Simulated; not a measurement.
# Carriers in SnO2

Wanted: the gap, valleys, effective masses and constant-relaxation-time transport of SnO2.

Main program and level: unnamed code; DFT PBEsol, scalar-relativistic, plane waves, PAW; PAW set soft_1.

## (1) The structure

It takes space group Pnma (No. 62, orthorhombic). The conventional cell has a = 5.305 Å, b = 3.571 Å, c = 7.310 Å, α = 90.00°, β = 90.00°, γ = 90.00°. Sn has 7 O at 2.04 to 2.43 Å nearest. O has 3 Sn at 2.11 to 2.12 Å nearest. Nearest to O lie 4 Sn at 2.04 to 2.43 Å. Farther neighbours and most contacts between anions are not listed.

As a file:

```cif
data_structure
_symmetry_space_group_name_H-M 'Pnma'
_symmetry_Int_Tables_number 62
_cell_length_a 5.3052
_cell_length_b 3.5715
_cell_length_c 7.3103
_cell_angle_alpha 90.000
_cell_angle_beta 90.000
_cell_angle_gamma 90.000
_cell_volume 138.51
loop_
_atom_site_label
_atom_site_type_symbol
_atom_site_symmetry_multiplicity
_atom_site_Wyckoff_symbol
_atom_site_fract_x
_atom_site_fract_y
_atom_site_fract_z
_atom_site_occupancy
Sn1 Sn 4 c 0.76638 0.25000 0.41687 1
O1 O 4 c 0.47037 0.75000 0.13271 1
O2 O 4 c 0.61615 0.75000 0.61432 1
```

## (2) A first look on a coarse mesh

A coarse mesh with broad smearing shows cheaply whether there is a gap and how far the cell is from rest. The later settings follow from it.

input.yaml reads:

```yaml
crystal:
  lattice:
    - [5.305233, 0.0, 0.0]
    - [0.0, 3.571475, 0.0]
    - [0.0, 0.0, 7.31033]
  atoms:
    - { symbol: Sn, position: [0.766376, 0.25, 0.416867] }
    - { symbol: Sn, position: [0.233624, 0.75, 0.583133] }
    - { symbol: Sn, position: [0.733624, 0.75, 0.916867] }
    - { symbol: Sn, position: [0.266376, 0.25, 0.083133] }
    - { symbol: O, position: [0.47037, 0.75, 0.132713] }
    - { symbol: O, position: [0.616149, 0.75, 0.61432] }
    - { symbol: O, position: [0.52963, 0.25, 0.867287] }
    - { symbol: O, position: [0.383851, 0.25, 0.38568] }
    - { symbol: O, position: [0.02963, 0.25, 0.632713] }
    - { symbol: O, position: [0.883851, 0.25, 0.11432] }
    - { symbol: O, position: [0.116149, 0.75, 0.88568] }
    - { symbol: O, position: [0.97037, 0.75, 0.367287] }
kpoints:
  mp_grid: { grid: [4, 6, 4] }
hamiltonian:
  xc: pbesol
  pseudopotentials: { kind: paw, paw: { folder: soft_1 }, xc_functional: pbe }
scf:
  occupations: { method: gaussian, width: 0.1 }
output:
  forces: true
  stress: true
  eigenvalues: true
basis:
  ecutwfc: 600.0
```

Command:

```
$ dft run input.yaml --threads 4 --pin off --max-ram 16384MiB --backend cpu --events-out ev --progress --plain --runs-dir out
```

Numbers of over 12 decimals in the logs are rounded to 6 here.

The log of the run:

```text
Engine: dft, aarch64-unknown-linux-gnu
Pseudopotentials: kind: paw
Pseudopotential: Sn, paw, valence charge 14, recommended cutoff 420 eV (normal), soft_1/Sn.paw
Pseudopotential: O, paw, valence charge 6, recommended cutoff 420 eV (normal), soft_1/O.paw
Functional definition: PBEsol
  exchange = pbesol_x
  correlation = pbesol_c
Crystal: 12 atoms, lattice volume = 138.513 Å³
Basis set: ecut = 600 eV, 4607 PW (Γ), exchange–correlation on 90×60×120 points (8 copies of the dense FFT grid, shifted against one another)
Bands: 64, of which v1, the nominal top of the filled ones, is band 52 counted from 1 (51 counted from 0)
Symmetry: 8 space group operations
Space group: Pnma (ITA 62), of the structure as read, at distance tolerance 5.2e-5 Å
k-points: 36 of 96
Non-local potential: Sn, projectors of the file, l = 0: 2, l = 1: 2, l = 2: 2, l = 3: 1
Non-local potential: O, projectors of the file, l = 0: 2, l = 1: 2, l = 2: 1
PAW form: soft (Blöchl's): semilocal exchange-correlation on the pseudo side does not see the compensation charge
PAW frozen core: Sn, regenerated for the run's functional, and the local potential with it (the file was generated under x = pbe(κ = 0.804, μ = 0.219515), c = pbe(β = 0.066725))
PAW frozen core: O, regenerated for the run's functional, and the local potential with it (the file was generated under x = pbe(κ = 0.804, μ = 0.219515), c = pbe(β = 0.066725))
PAW one-centre angular grid: Sn, 590 points (default); XC on 64 Gauss nodes
PAW one-centre angular grid: O, 110 points (default); XC on 64 Gauss nodes
Initial density: superposition of atomic densities (chi_scale 0.1, normalization cell, long waves kept (reshape's long-wave potential 0.01 eV rms))
Initial wavefunctions: pseudopotential atomic-orbital guess
Functional: x = pbesol(κ = 0.804, μ = 0.123457), c = pbesol(β = 0.046)
SCF iter   1: F=—  HF=-28284.043925 eV  |F-HF|=—  |Δ(HF+E_count)|=         —  Δρ=6.27e-2  dr2=3.77e0  ethr=3.10e-3  ⟨swp⟩=5.7  Hψ=9446  notcnv=0  defer=35
preconditioner: auto → Resta (q_TF=auto, 2.601 Å⁻¹)  ε∞=3.9  [insulator: Δε(μ)=0.615 eV  Ē_g=18.806 eV  σ=0.100 eV  W_gap=1.00  n_scr=44 (ndim 8)  ℏωp=32.2 eV  f_vac=0.000  D(μ)=0.00/eV (n_scr^D=0)  ε∞_Penn≈3.9]
SCF iter   2: F=—  HF=-28283.424140 eV  |F-HF|=—  |Δ(HF+E_count)|=   6.20e-1  Δρ=3.37e-2  dr2=1.16e0  ethr=3.10e-3  ⟨swp⟩=2.0  Hψ=2811  notcnv=0  defer=285
SCF iter   3: F=—  HF=-28283.192520 eV  |F-HF|=—  |Δ(HF+E_count)|=   2.32e-1  Δρ=4.16e-3  dr2=1.84e-2  ethr=1.12e-3  ⟨swp⟩=2.9  Hψ=3975  notcnv=0  defer=285
SCF iter   4: F=—  HF=-28283.196093 eV  |F-HF|=—  |Δ(HF+E_count)|=   3.57e-3  Δρ=9.96e-4  dr2=1.01e-3  ethr=1.76e-5  ⟨swp⟩=2.2  Hψ=3929  notcnv=0  defer=141
automatic band count: iteration 4 solves 60 bands in place of 64: the levels show a gap, and the empty bands left out lie too high to hold charge; the band table lists the bands solved (type scf.n_extra_bands for more)
SCF iter   5: F=—  HF=-28283.196858 eV  |F-HF|=—  |Δ(HF+E_count)|=   7.65e-4  Δρ=2.09e-4  dr2=5.90e-5  ethr=9.70e-7  ⟨swp⟩=2.6  Hψ=3475  notcnv=0  defer=141
SCF iter   6: F=—  HF=-28283.196867 eV  |F-HF|=—  |Δ(HF+E_count)|=   9.13e-6  Δρ=5.66e-5  dr2=3.30e-6  ethr=5.67e-8  ⟨swp⟩=2.0  Hψ=3007  notcnv=0  defer=141
SCF iter   7: F=—  HF=-28283.196867 eV  |F-HF|=—  |Δ(HF+E_count)|=   2.95e-7  Δρ=9.62e-6  dr2=1.26e-7  ethr=3.17e-9  ⟨swp⟩=2.0  Hψ=3169  notcnv=0  defer=141
SCF iter   8: F=-28283.196868 eV  HF=-28283.196868 eV  |F-HF|=1.27e-9  |Δ(HF+E_count)|=   2.44e-8  Δρ=1.92e-6  dr2=4.75e-9  ethr=9.62e-11  ⟨swp⟩=11.5  Hψ=9643  notcnv=0
SCF 1 converged in 8 iterations: F = -28283.196868 eV  dr2 = 4.75e-9
  greatest PAW one-centre occupation: 0.995 electrons in one spin orbital (limit 2), on the Sn atom at site 1 (counted from 0), in its partial waves of l = 2
SCF converged after 8 iterations
Free energy (F): -28283.196868 eV
Harris-Foulkes:  -28283.196868 eV  (|F-HF|=1.27e-9)
Internal energy: -28283.196815 eV  (E = F + TS)
E sigma→0 (E₀):  -28283.196842 eV
Entropy (-TS):   -0.000052 eV (-0.004 meV/atom)
Fermi energy:    10.449980 eV
--- Per-component energies (eV) ---
  E_band       = -155.036656
  E_kinetic    = 2018.574594
  E_local      = -5579.848729  (includes V_loc(G=0)·N_el)
  E_nonlocal   = 1008.522651
  E_hartree    = 2548.851641
  E_xc         = -1059.756468
  E_vxc        = -1042.925995  (∫ρ·V_xc dr)
  E_paw        = -18451.258694  (= ΣΔE_a)
  E_vpaw       = -1657.063277  (= ΣTr[D̂ρ^β])
  E_aug_tail   = 0.001652  (compensation charges beyond the density's cutoff)
  E_ewald      = -8769.705123
  E_core_change = 1.421661  (= ΣΔE_core)
  E_smearing   = -0.000052  (= −TS)
  E_closure    = -0.000000  (closes the sum)
  Σ components = -28283.196868   (vs F -28283.196868, Δ=0.00e0)
--- Forces (eV/Å), atoms counted from 1 ---
  atom   1  Sn     0.06754558     0.00000000     0.04225483
  atom   2  Sn    -0.06754558    -0.00000000    -0.04225483
  atom   3  Sn    -0.06754558    -0.00000000     0.04225483
  atom   4  Sn     0.06754558     0.00000000    -0.04225483
  atom   5  O     -0.04384621    -0.00000000    -0.20857689
  atom   6  O     -0.13543049    -0.00000000     0.00467392
  atom   7  O      0.04384621     0.00000000     0.20857689
  atom   8  O      0.13543049     0.00000000    -0.00467392
  atom   9  O      0.04384621     0.00000000    -0.20857689
  atom  10  O      0.13543049     0.00000000     0.00467392
  atom  11  O     -0.13543049    -0.00000000    -0.00467392
  atom  12  O     -0.04384621    -0.00000000     0.20857689
  max |Σ_I F_I| component: 5.55e-17 eV/Å
--- Stress (GPa, compression-positive) ---
       -8.039284       0.000000       0.000000
        0.000000      -6.643573       0.000000
        0.000000       0.000000      -6.045839
  P = ⅓ Tr σ = -6.9096 GPa (-69.096 kbar)
--- Band table (eV; the first three rows and the last of 36) ---
  k-point 0: bands = [... 48 lower, 9.4681, 9.6047, 9.6821, 10.1876, 10.6285, 13.7837, 13.9809, 14.0900, ... 4 higher]
  k-point 1: bands = [... 48 lower, 9.3989, 9.5522, 9.6040, 9.8346, 11.4020, 13.4876, 14.0172, 14.0246, ... 4 higher]
  k-point 2: bands = [... 48 lower, 9.4331, 9.4331, 9.5730, 9.5730, 12.5521, 12.5521, 14.0386, 14.0386, ... 4 higher]
  k-point 35: bands = [... 48 lower, 9.7177, 9.7177, 9.7177, 9.7177, 14.1046, 14.1046, 14.1046, 14.1046, ... 4 higher]
```

It took 11 s on 4 threads of Arm Neoverse V1, shared host; peak memory 0.84 GiB.

A gap read on the k-mesh alone can miss the band edges.

This step gave:

```
free energy                         : -28283.1969 eV
pressure                            : -6.910 GPa
energy per atom                     : -2356.9331 eV
volume per atom                     : 11.54 Å³/atom
VBM k                               : 0, -0.5, 0
CBM k                               : 0, 0, 0
gap on the ground-state mesh        : 0.3778 eV
direct gap on the ground-state mesh : 0.4410 eV
```

Force by atom:

```csv
atom,x (eV/Å),y (eV/Å),z (eV/Å),size
Sn1,0.068,0.000,0.042,0.080
Sn2,-0.068,0.000,-0.042,0.080
Sn3,-0.068,0.000,0.042,0.080
Sn4,0.068,0.000,-0.042,0.080
O5,-0.044,0.000,-0.209,0.213
O6,-0.135,0.000,0.005,0.136
O7,0.044,0.000,0.209,0.213
O8,0.135,0.000,-0.005,0.136
O9,0.044,0.000,-0.209,0.213
O10,0.135,0.000,0.005,0.136
O11,-0.135,0.000,-0.005,0.136
O12,-0.044,0.000,0.209,0.213
```

The cell starts stretched (-6.9 GPa), and the mesh shows a gap of 0.38 eV.

## (3) Relaxation

Band edges move by tens of meV for each per cent of volume, so cell and ions are relaxed before anything is read from the bands.

Changes to input.yaml since step 2:

```diff
@@ -19,3 +19,3 @@
 kpoints:
-  mp_grid: { grid: [4, 6, 4] }
+  mp_grid: { grid: [6, 8, 4] }
 hamiltonian:
@@ -24,3 +24,3 @@
 scf:
-  occupations: { method: gaussian, width: 0.1 }
+  occupations: { method: gaussian, width: 0.02 }
 output:
@@ -31 +31,6 @@
   ecutwfc: 600.0
+relax:
+  adjacent_minimum: "off"
+  f_tol: 0.005
+  max_steps: 80
+  cell: { stress_tol: 0.05 }
```

The log of the run:

```text
[...]
Crystal: 12 atoms, lattice volume = 138.513 Å³
Basis set: ecut = 600 eV, 4607 PW (Γ), exchange–correlation on 90×60×120 points (8 copies of the dense FFT grid, shifted against one another)
Bands: 64, of which v1, the nominal top of the filled ones, is band 52 counted from 1 (51 counted from 0)
Symmetry: 8 space group operations
[...]
k-points: 60 of 192
[...]
SCF iter   1: F=—  HF=-28284.044454 eV  |F-HF|=—  |Δ(HF+E_count)|=         —  Δρ=6.27e-2  dr2=3.77e0  ethr=3.10e-3  ⟨swp⟩=6.0  Hψ=15653  notcnv=0  defer=4
[...]
SCF iter   8: F=-28283.197752 eV  HF=-28283.197752 eV  |F-HF|=1.10e-9  |Δ(HF+E_count)|=   1.94e-8  Δρ=1.94e-6  dr2=4.90e-9  ethr=9.62e-11  ⟨swp⟩=11.7  Hψ=18211  notcnv=0
SCF 1 converged in 8 iterations: F = -28283.197752 eV  dr2 = 4.90e-9
[...]
relax step   1: F+E_penalty+E_count = -28283.19775197 eV  Δ(F+E_penalty+E_count) = +0.000e0 eV  max|allowed force component| = 2.082e-1 eV/Å  Δτ_max = 0.0000 Å  P = -6.911 GPa  Ω = 138.513 Å³  (8 SCF iters, dr2 threshold 1.00e-7 eV, accepted)
Crystal: 12 atoms, lattice volume = 131.398 Å³
Basis set: ecut = 600 eV, 4359 PW (Γ), exchange–correlation on 90×60×120 points (8 copies of the dense FFT grid, shifted against one another)
[...]
iter 1 solved again at ethr=6.10e-5 eV; its pass at ethr=3.10e-3 eV (dr2=6.34e-2 eV) is discarded
[...]
SCF iter   6: F=-28283.310793 eV  HF=-28283.310793 eV  |F-HF|=1.54e-8  |Δ(HF+E_count)|=   1.24e-7  Δρ=5.20e-6  dr2=3.28e-8  ethr=3.39e-10  ⟨swp⟩=4.4  Hψ=16225  notcnv=0
SCF 2 converged in 6 iterations: F = -28283.310793 eV  dr2 = 3.28e-8
relax step   2: F+E_penalty+E_count = -28283.31079342 eV  Δ(F+E_penalty+E_count) = -1.130e-1 eV  max|allowed force component| = 1.012e-1 eV/Å  Δτ_max = 0.0289 Å  P = +1.007 GPa  Ω = 131.398 Å³  energy of the carried Pulay correction = +7.706e-4 eV  (6 SCF iters, dr2 threshold 1.20e-6 eV, accepted)
Crystal: 12 atoms, lattice volume = 132.093 Å³
Basis set: ecut = 600 eV, 4423 PW (Γ), exchange–correlation on 90×60×120 points (8 copies of the dense FFT grid, shifted against one another)
[...]
SCF iter   6: F=-28283.322652 eV  HF=-28283.322652 eV  |F-HF|=9.93e-10  |Δ(HF+E_count)|=   3.74e-8  Δρ=3.32e-6  dr2=1.11e-8  ethr=1.37e-10  ⟨swp⟩=2.8  Hψ=14066  notcnv=0
SCF 3 converged in 6 iterations: F = -28283.322652 eV  dr2 = 1.11e-8
[...]
relax step   3: F+E_penalty+E_count = -28283.32265174 eV  Δ(F+E_penalty+E_count) = -1.186e-2 eV  max|allowed force component| = 1.538e-1 eV/Å  Δτ_max = 0.0250 Å  P = +0.313 GPa  Ω = 132.093 Å³  energy of the carried Pulay correction = +6.935e-4 eV  (6 SCF iters, dr2 threshold 1.20e-6 eV, accepted)
[...]
relax step   4: F+E_penalty+E_count = -28283.32653351 eV  Δ(F+E_penalty+E_count) = -3.882e-3 eV  max|allowed force component| = 3.724e-2 eV/Å  Δτ_max = 0.0092 Å  P = -0.029 GPa  Ω = 132.214 Å³  energy of the carried Pulay correction = +6.801e-4 eV  (6 SCF iters, dr2 threshold 1.20e-6 eV, accepted)
[...]
relax step   5: F+E_penalty+E_count = -28283.32730358 eV  Δ(F+E_penalty+E_count) = -7.701e-4 eV  max|allowed force component| = 1.910e-2 eV/Å  Δτ_max = 0.0030 Å  P = +0.067 GPa  Ω = 132.017 Å³  energy of the carried Pulay correction = +7.019e-4 eV  (6 SCF iters, dr2 threshold 1.39e-7 eV, accepted)
[...]
relax step   6: F+E_penalty+E_count = -28283.32857337 eV  Δ(F+E_penalty+E_count) = -1.270e-3 eV  max|allowed force component| = 2.282e-2 eV/Å  Δτ_max = 0.0087 Å  P = +0.110 GPa  Ω = 131.578 Å³  energy of the carried Pulay correction = +7.506e-4 eV  (6 SCF iters, dr2 threshold 2.03e-7 eV, accepted)
[...]
relax step   7: F+E_penalty+E_count = -28283.32928307 eV  Δ(F+E_penalty+E_count) = -7.097e-4 eV  max|allowed force component| = 1.206e-2 eV/Å  Δτ_max = 0.0100 Å  P = +0.003 GPa  Ω = 131.507 Å³  energy of the carried Pulay correction = +7.584e-4 eV  (6 SCF iters, dr2 threshold 8.38e-8 eV, accepted)
[...]
relax step   8: F+E_penalty+E_count = -28283.32933371 eV  Δ(F+E_penalty+E_count) = -5.065e-5 eV  max|allowed force component| = 4.546e-3 eV/Å  Δτ_max = 0.0019 Å  P = +0.012 GPa  Ω = 131.489 Å³  energy of the carried Pulay correction = +7.605e-4 eV  (6 SCF iters, dr2 threshold 9.10e-9 eV, accepted)
[...]
SCF iter   8: F=-28283.328614 eV  HF=-28283.328614 eV  |F-HF|=3.64e-12  |Δ(HF+E_count)|=  3.64e-12  Δρ=7.66e-10  dr2=6.56e-16  ethr=1.00e-12  ⟨swp⟩=1.9  Hψ=8534  notcnv=0
SCF 9 converged in 8 iterations: F = -28283.328614 eV  dr2 = 6.56e-16
relax step   9: F+E_penalty+E_count = -28283.32861395 eV  Δ(F+E_penalty+E_count) = +7.198e-4 eV  max|allowed force component| = 4.543e-3 eV/Å  Δτ_max = 0.0000 Å  P = +0.010 GPa  Ω = 131.489 Å³  stress off target by 2.39e-2 GPa  SCF on the basis re-selected at this cell (its energy is not comparable with the rows above)  (8 SCF iters)
basis re-selected at this cell: Δ(F+E_penalty+E_count) = +7.198e-4 eV, ΔP = -0.002 GPa vs the last step (what re-selecting the basis moved, of the pressure what is left beyond the Pulay correction that the steps carried, after the strain that the cell walked since its last selection, with what the two solves' SCF thresholds leave and, on support functions, any second-order correction that the steps lacked; it is no m [...]
SCF converged after 8 iterations
Free energy (F): -28283.328614 eV
[...]
Internal energy: -28283.328614 eV  (E = F + TS)
E sigma→0 (E₀):  -28283.328614 eV
Fermi energy:    11.405536 eV
[...]
--- Forces (eV/Å), atoms counted from 1 ---
  atom   1  Sn     0.00454294     0.00000000    -0.00067848
  atom   2  Sn    -0.00454294     0.00000000     0.00067848
  atom   3  Sn    -0.00454294     0.00000000    -0.00067848
  atom   4  Sn     0.00454294     0.00000000     0.00067848
  atom   5  O     -0.00072777    -0.00000000    -0.00022200
  atom   6  O      0.00245733     0.00000000    -0.00171489
  atom   7  O      0.00072777     0.00000000     0.00022200
  atom   8  O     -0.00245733    -0.00000000     0.00171489
  atom   9  O      0.00072777     0.00000000    -0.00022200
  atom  10  O     -0.00245733    -0.00000000    -0.00171489
  atom  11  O      0.00245733    -0.00000000     0.00171489
  atom  12  O     -0.00072777     0.00000000     0.00022200
  max |Σ_I F_I| component: 6.94e-18 eV/Å
--- Stress (GPa, compression-positive) ---
        0.012881       0.000000       0.000000
        0.000000      -0.005610       0.000000
        0.000000       0.000000       0.023880
  P = ⅓ Tr σ = 0.0104 GPa (0.104 kbar)
--- Band table (eV; the first three rows and the last of 60) ---
  k-point 0: bands = [... 48 lower, 10.2632, 10.3970, 10.5900, 11.0314, 11.6759, 14.8722, 15.0436, 15.3757, ... 8 higher]
  k-point 1: bands = [... 48 lower, 10.1751, 10.3448, 10.5201, 10.7133, 12.4909, 14.6620, 15.1081, 15.2072, ... 8 higher]
  k-point 2: bands = [... 48 lower, 10.2245, 10.2245, 10.4826, 10.4826, 13.7234, 13.7234, 15.1662, 15.1662, ... 8 higher]
  k-point 59: bands = [... 48 lower, 10.6204, 10.6204, 10.6204, 10.6204, 15.2441, 15.2441, 15.2441, 15.2441, ... 8 higher]
--- Relaxed structure (8 steps of the walk, 8 accepted, 1 SCFs on fresh bases) ---
  F+E_penalty+E_count = -28283.32861395 eV   max|allowed force component| = 4.543e-3 eV/Å   (the final SCF, on the basis selected at the relaxed cell)
  cell:  # Å, volume = 131.4891 Å³
    - [5.259092, 0, 0]
    - [0, 3.497024, 0]
    - [0, 0, 7.149574]
  atoms:
    - { symbol: Sn, position: [0.764104, 0.250000, 0.417398] }
    - { symbol: Sn, position: [0.235896, 0.750000, 0.582602] }
    - { symbol: Sn, position: [0.735896, 0.750000, 0.917398] }
    - { symbol: Sn, position: [0.264104, 0.250000, 0.082602] }
    - { symbol: O, position: [0.473981, 0.750000, 0.136805] }
    - { symbol: O, position: [0.620888, 0.750000, 0.610709] }
    - { symbol: O, position: [0.526019, 0.250000, 0.863195] }
    - { symbol: O, position: [0.379112, 0.250000, 0.389291] }
    - { symbol: O, position: [0.026019, 0.250000, 0.636805] }
    - { symbol: O, position: [0.879112, 0.250000, 0.110709] }
    - { symbol: O, position: [0.120888, 0.750000, 0.889291] }
    - { symbol: O, position: [0.973981, 0.750000, 0.363195] }
```

The job ended after 2.4 min (4 threads; peak memory 1 GiB; 9.4 min of CPU time).

Step by step:

```csv
step,energy less that of the first step (eV),largest force component (eV/Å),pressure (GPa),volume (Å³)
1,0.0000,0.2082,-6.91,138.51
2,-0.1130,0.1012,1.01,131.40
3,-0.1249,0.1538,0.31,132.09
4,-0.1288,0.0372,-0.03,132.21
5,-0.1296,0.0191,0.07,132.02
6,-0.1308,0.0228,0.11,131.58
7,-0.1315,0.0121,0.00,131.51
8,-0.1316,0.0045,0.01,131.49
9*,-0.1309,0.0045,0.01,131.49
```

Relaxation steps marked * repeat the geometry before them on a plane-wave basis chosen anew for their cell, so energy and pressure can jump there.

The run keeps the 8 symmetry operations that it works with, so distortions that break them were not tested.

```csv
"conventional cell, symmetrised",before,after,change
a (Å),5.305,5.259,-0.9 %
b (Å),3.571,3.497,-2.1 %
c (Å),7.310,7.150,-2.2 %
volume (Å³/atom),11.54,10.96,-5.1 %
```

The atoms that moved most (Å, as changes of fractional coordinates times the final cell):

```csv
atom,dx,dy,dz,length
O8,-0.025,0.000,0.026,0.036
O6,0.025,0.000,-0.026,0.036
O11,0.025,0.000,0.026,0.036
O10,-0.025,0.000,-0.026,0.036
O7,-0.019,0.000,-0.029,0.035
O9,-0.019,0.000,0.029,0.035
O5,0.019,0.000,0.029,0.035
O12,0.019,0.000,-0.029,0.035
```

This step gave:

```
free energy                         : -28283.3286 eV
pressure                            : 0.01038 GPa
energy per atom                     : -2356.9441 eV
volume per atom                     : 10.96 Å³/atom
gap on the ground-state mesh        : 0.5412 eV
direct gap on the ground-state mesh : 0.6445 eV
```

The relaxation ends with a largest force component of 0.0045 eV/Å and a pressure of 0.01 GPa.

(Part 1 of 3 ends here.)

[Launcher and loader lines and one remark on files are left out of these logs.]

[Logs are printed without paths, hosts, clocks, repeated set-up lines and the standing remarks that a program may print on its own settings, such as how far it seeks lower states.]

[Hosts, paths, dates, database ids (printed as entryN), source tags and the programs' standing remarks are cut or masked in the printed files.]
